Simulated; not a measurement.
## How many bands does the GW gap of NH4Br (P-43m) need?

Wanted: a G0W0 gap for NH4Br (P-43m) that is converged in bands and cutoff, or an estimate of the limit.

Method: G0W0 on PBE, plane waves, PAW.

This is a report of a sequence of runs, with most program output left out.

## 1. The starting structure

The structure is cubic, space group P-43m (No. 215). Conventional cell: a = 4.000 Å, b = 4.000 Å, c = 4.000 Å, α = 90.00°, β = 90.00°, γ = 90.00°. Nearest to H lie 1 N at 1.03 Å. Nearest to Br lie 4 H at 2.44 Å. Nearest to N lie 4 H at 1.03 Å. Farther neighbours and most contacts between anions are not listed.

As a file:

```cif
data_structure
_symmetry_space_group_name_H-M 'P 1'
_symmetry_Int_Tables_number 1
_cell_length_a 4.0000
_cell_length_b 4.0000
_cell_length_c 4.0000
_cell_angle_alpha 90.000
_cell_angle_beta 90.000
_cell_angle_gamma 90.000
_cell_volume 64.00
loop_
_atom_site_label
_atom_site_type_symbol
_atom_site_fract_x
_atom_site_fract_y
_atom_site_fract_z
_atom_site_occupancy
H1 H 0.14800 0.14800 0.14800 1
H2 H 0.14800 0.85200 0.85200 1
H3 H 0.85200 0.85200 0.14800 1
H4 H 0.85200 0.14800 0.85200 1
Br5 Br 0.50000 0.50000 0.50000 1
N6 N 0.00000 0.00000 0.00000 1
```

The cell and positions come from the Crystallography Open Database and are kept as given unless a step says otherwise. The default PAW set here is soft_2. Its files were made with PBE.

## 2. 145 empty bands, screening to 100 eV

G0W0 replaces the xc potential by the self-energy, built once from these orbitals. Only a window of levels is corrected, while the sums run over the empty bands that the input names.

input.yaml

```yaml
crystal:
  lattice:
    - [4.0, 0.0, 0.0]
    - [0.0, 4.0, 0.0]
    - [0.0, 0.0, 4.0]
  atoms:
    - { symbol: H, position: [0.148, 0.148, 0.148] }
    - { symbol: H, position: [0.148, 0.852, 0.852] }
    - { symbol: H, position: [0.852, 0.852, 0.148] }
    - { symbol: H, position: [0.852, 0.148, 0.852] }
    - { symbol: Br, position: [0.5, 0.5, 0.5] }
    - { symbol: "N", position: [0.0, 0.0, 0.0] }
kpoints:
  mp_grid: { grid: [4, 4, 4] }
hamiltonian:
  xc: pbe
scf:
  occupations: { method: fixed }
gw:
  n_empty_bands: 145
  ecut_chi: 100.0
  qp_bands: [v2, c2]
  qp_kpoints: band_edges
  screening: { model: contour_deformation }
```

Started as:

```bash
$ dft run input.yaml --threads 3 --pin off --max-ram 64512MiB --backend cuda --events-out ev --progress --plain --runs-dir out --devices 1 --max-vram 24GiB  # rebuilt from the run's record
```

The job ended after 9.9 s (1 × NVIDIA H100 80GB HBM3 (shared by 3 runs) with 3 threads of AMD EPYC 7R13 (Zen 3), shared host; peak memory 1.1 GiB).

This step gave:

```
bands summed                                 : 153
RPA ε∞ on this mesh (eigenvalues)            : 2.919, 2.919, 2.919
plane waves in the screening matrix          : 147
q-points in the mesh                         : 64
G0W0 gap on the mesh                         : 6.508 eV
k of the valence top                         : 0, -0.5, -0.5
k of the conduction bottom                   : 0, 0, 0
starting gap on the mesh                     : 4.221 eV
Z at the valence top                         : 0.8002
Z at the conduction bottom                   : 0.8429
least direct G0W0 gap on the computed points : 6.585 eV
```

The gap on the mesh goes from 4.22 eV to 6.51 eV, a correction of +2.29 eV. Between the two edge states, bare exchange in place of the xc potential would open the gap by 7.97 eV, and correlation takes back 5.69 eV.

## 3. 411 empty bands, screening to 200 eV

Another rung: the empty bands reach about as high as the screening cutoff, so the two stay in balance.

Edit input.yaml of step 2 so:

```diff
@@ -19,4 +19,4 @@
 gw:
-  n_empty_bands: 145
-  ecut_chi: 100.0
+  n_empty_bands: 411
+  ecut_chi: 200.0
   qp_bands: [v2, c2]
```

Elapsed: 16 s, on 1 × NVIDIA H100 80GB HBM3 (shared by 3 runs) with 3 threads; peak memory 1.4 GiB.

This step gave:

```
bands summed                                 : 419
RPA ε∞ on this mesh (eigenvalues)            : 2.906, 2.906, 2.906
plane waves in the screening matrix          : 437
q-points in the mesh                         : 64
G0W0 gap on the mesh                         : 6.667 eV
k of the valence top                         : 0, -0.5, -0.5
k of the conduction bottom                   : 0, 0, 0
starting gap on the mesh                     : 4.221 eV
Z at the valence top                         : 0.7985
Z at the conduction bottom                   : 0.8416
least direct G0W0 gap on the computed points : 6.747 eV
```

Against the run with 4×4×4 mesh, 145 empty bands, screening to 100 eV, the gap moves by +0.16 eV.

## 4. Changing the frequency model: 4×4×4 mesh, 411 empty bands, screening to 200 eV, plasmon pole

A plasmon pole stands in for the full frequency dependence of the screening; this run shows what that costs in accuracy.

Edit input.yaml of step 3 so:

```diff
@@ -23,2 +23,2 @@
   qp_kpoints: band_edges
-  screening: { model: contour_deformation }
+  screening: { model: godby_needs }
```

It took 8 s on 1 × NVIDIA H100 80GB HBM3 (shared by 3 runs) with 3 threads; peak memory 1.9 GiB; 14 s of CPU time.

Numbers from this step:

- bands summed: 419
- plasmon-pole fit frequency: 18.57 eV
- RPA ε∞ on this mesh (eigenvalues): 2.906, 2.906, 2.906
- plane waves in the screening matrix: 437
- G0W0 gap on the mesh: 6.653 eV
- k of the valence top: 0, -0.5, -0.5
- k of the conduction bottom: 0, 0, 0
- starting gap on the mesh: 4.221 eV
- least direct G0W0 gap on the computed points: 6.731 eV

Against the run with 4×4×4 mesh, 411 empty bands, screening to 200 eV, the gap moves by −0.014 eV.

## 5. Convergence and cost

Times are wall times on 1 × NVIDIA H100 80GB HBM3 (shared by 3 runs) with 3 threads of AMD EPYC 7R13 (Zen 3), shared host, good to a factor of about two.

```
 mesh        files            frequency  bands summed  cutoff (eV)  start (eV)  G0W0 (eV)   time  host memory (GiB)
4×4×4  default PAW  contour deformation           153          100       4.221      6.508  9.9 s                1.1
4×4×4  default PAW  contour deformation           419          200       4.221      6.667   16 s                1.4
4×4×4  default PAW         plasmon pole           419          200       4.221      6.653    8 s                1.9
```

The parts of the quasiparticle energy at the two band edges (eV; QP = start + Σx + Σc − Vxc):

```
      run               edge  start      Σx     Σc     Vxc     Z     QP
153 bands        valence top   1.18  -19.65   2.25  -15.91  0.80  -0.31
153 bands  conduction bottom   5.40   -6.33  -3.44  -10.57  0.84   6.20
419 bands        valence top   1.18  -19.65   1.97  -15.91  0.80  -0.59
419 bands  conduction bottom   5.40   -6.33  -3.55  -10.57  0.84   6.08
```

## 6. Summary of results

```yaml
153_bands_100_ev: 6.508 eV
419_bands_200_ev: 6.667 eV
estimated_limit_in_bands_and_cutoff: 6.76 eV
mesh_and_start: 4×4×4, PBE
```

A line in one over the bands through the two rungs gives 6.76 eV, +0.09 eV from the top rung; with two points alone it is an unchecked estimate. The rungs stand 0.25 eV (153 bands) and 0.09 eV (419 bands) from it. From 153 to 419 bands the gap moves by +0.16 eV. Σc changes by −0.28 eV at the valence top and −0.12 eV at the conduction bottom, so the valence edge carries most of the change. The plasmon-pole model gives −0.01 eV against contour deformation, 1 % of the correction. The 4×4×4 mesh is coarse for this cell (its supercell is 16 Å along the shortest edge). The RPA ε∞ on it, from the PBE start, is 2.91; such meshes misread the long-range screening, most where the gap is narrow. The many-body steps are scalar-relativistic: spin-orbit coupling is not in them.

[Paths, hosts, dates, memory and timing lines, banners, echoed tables and standing remarks are left out of the program output.]

[Logs are printed without paths, hosts, clocks, repeated set-up lines and the standing remarks that a program may print on its own settings, such as how far it seeks lower states.]

[Runs of the session that timed out or met a known fault of the program may be left out.]

[Cells called generated may have been cut or substituted from an entry of the Crystallography Open Database or the Materials Project.]

[Hosts, paths, dates, database ids (printed as entryN), source tags and the programs' standing remarks are cut or masked in the printed files.]
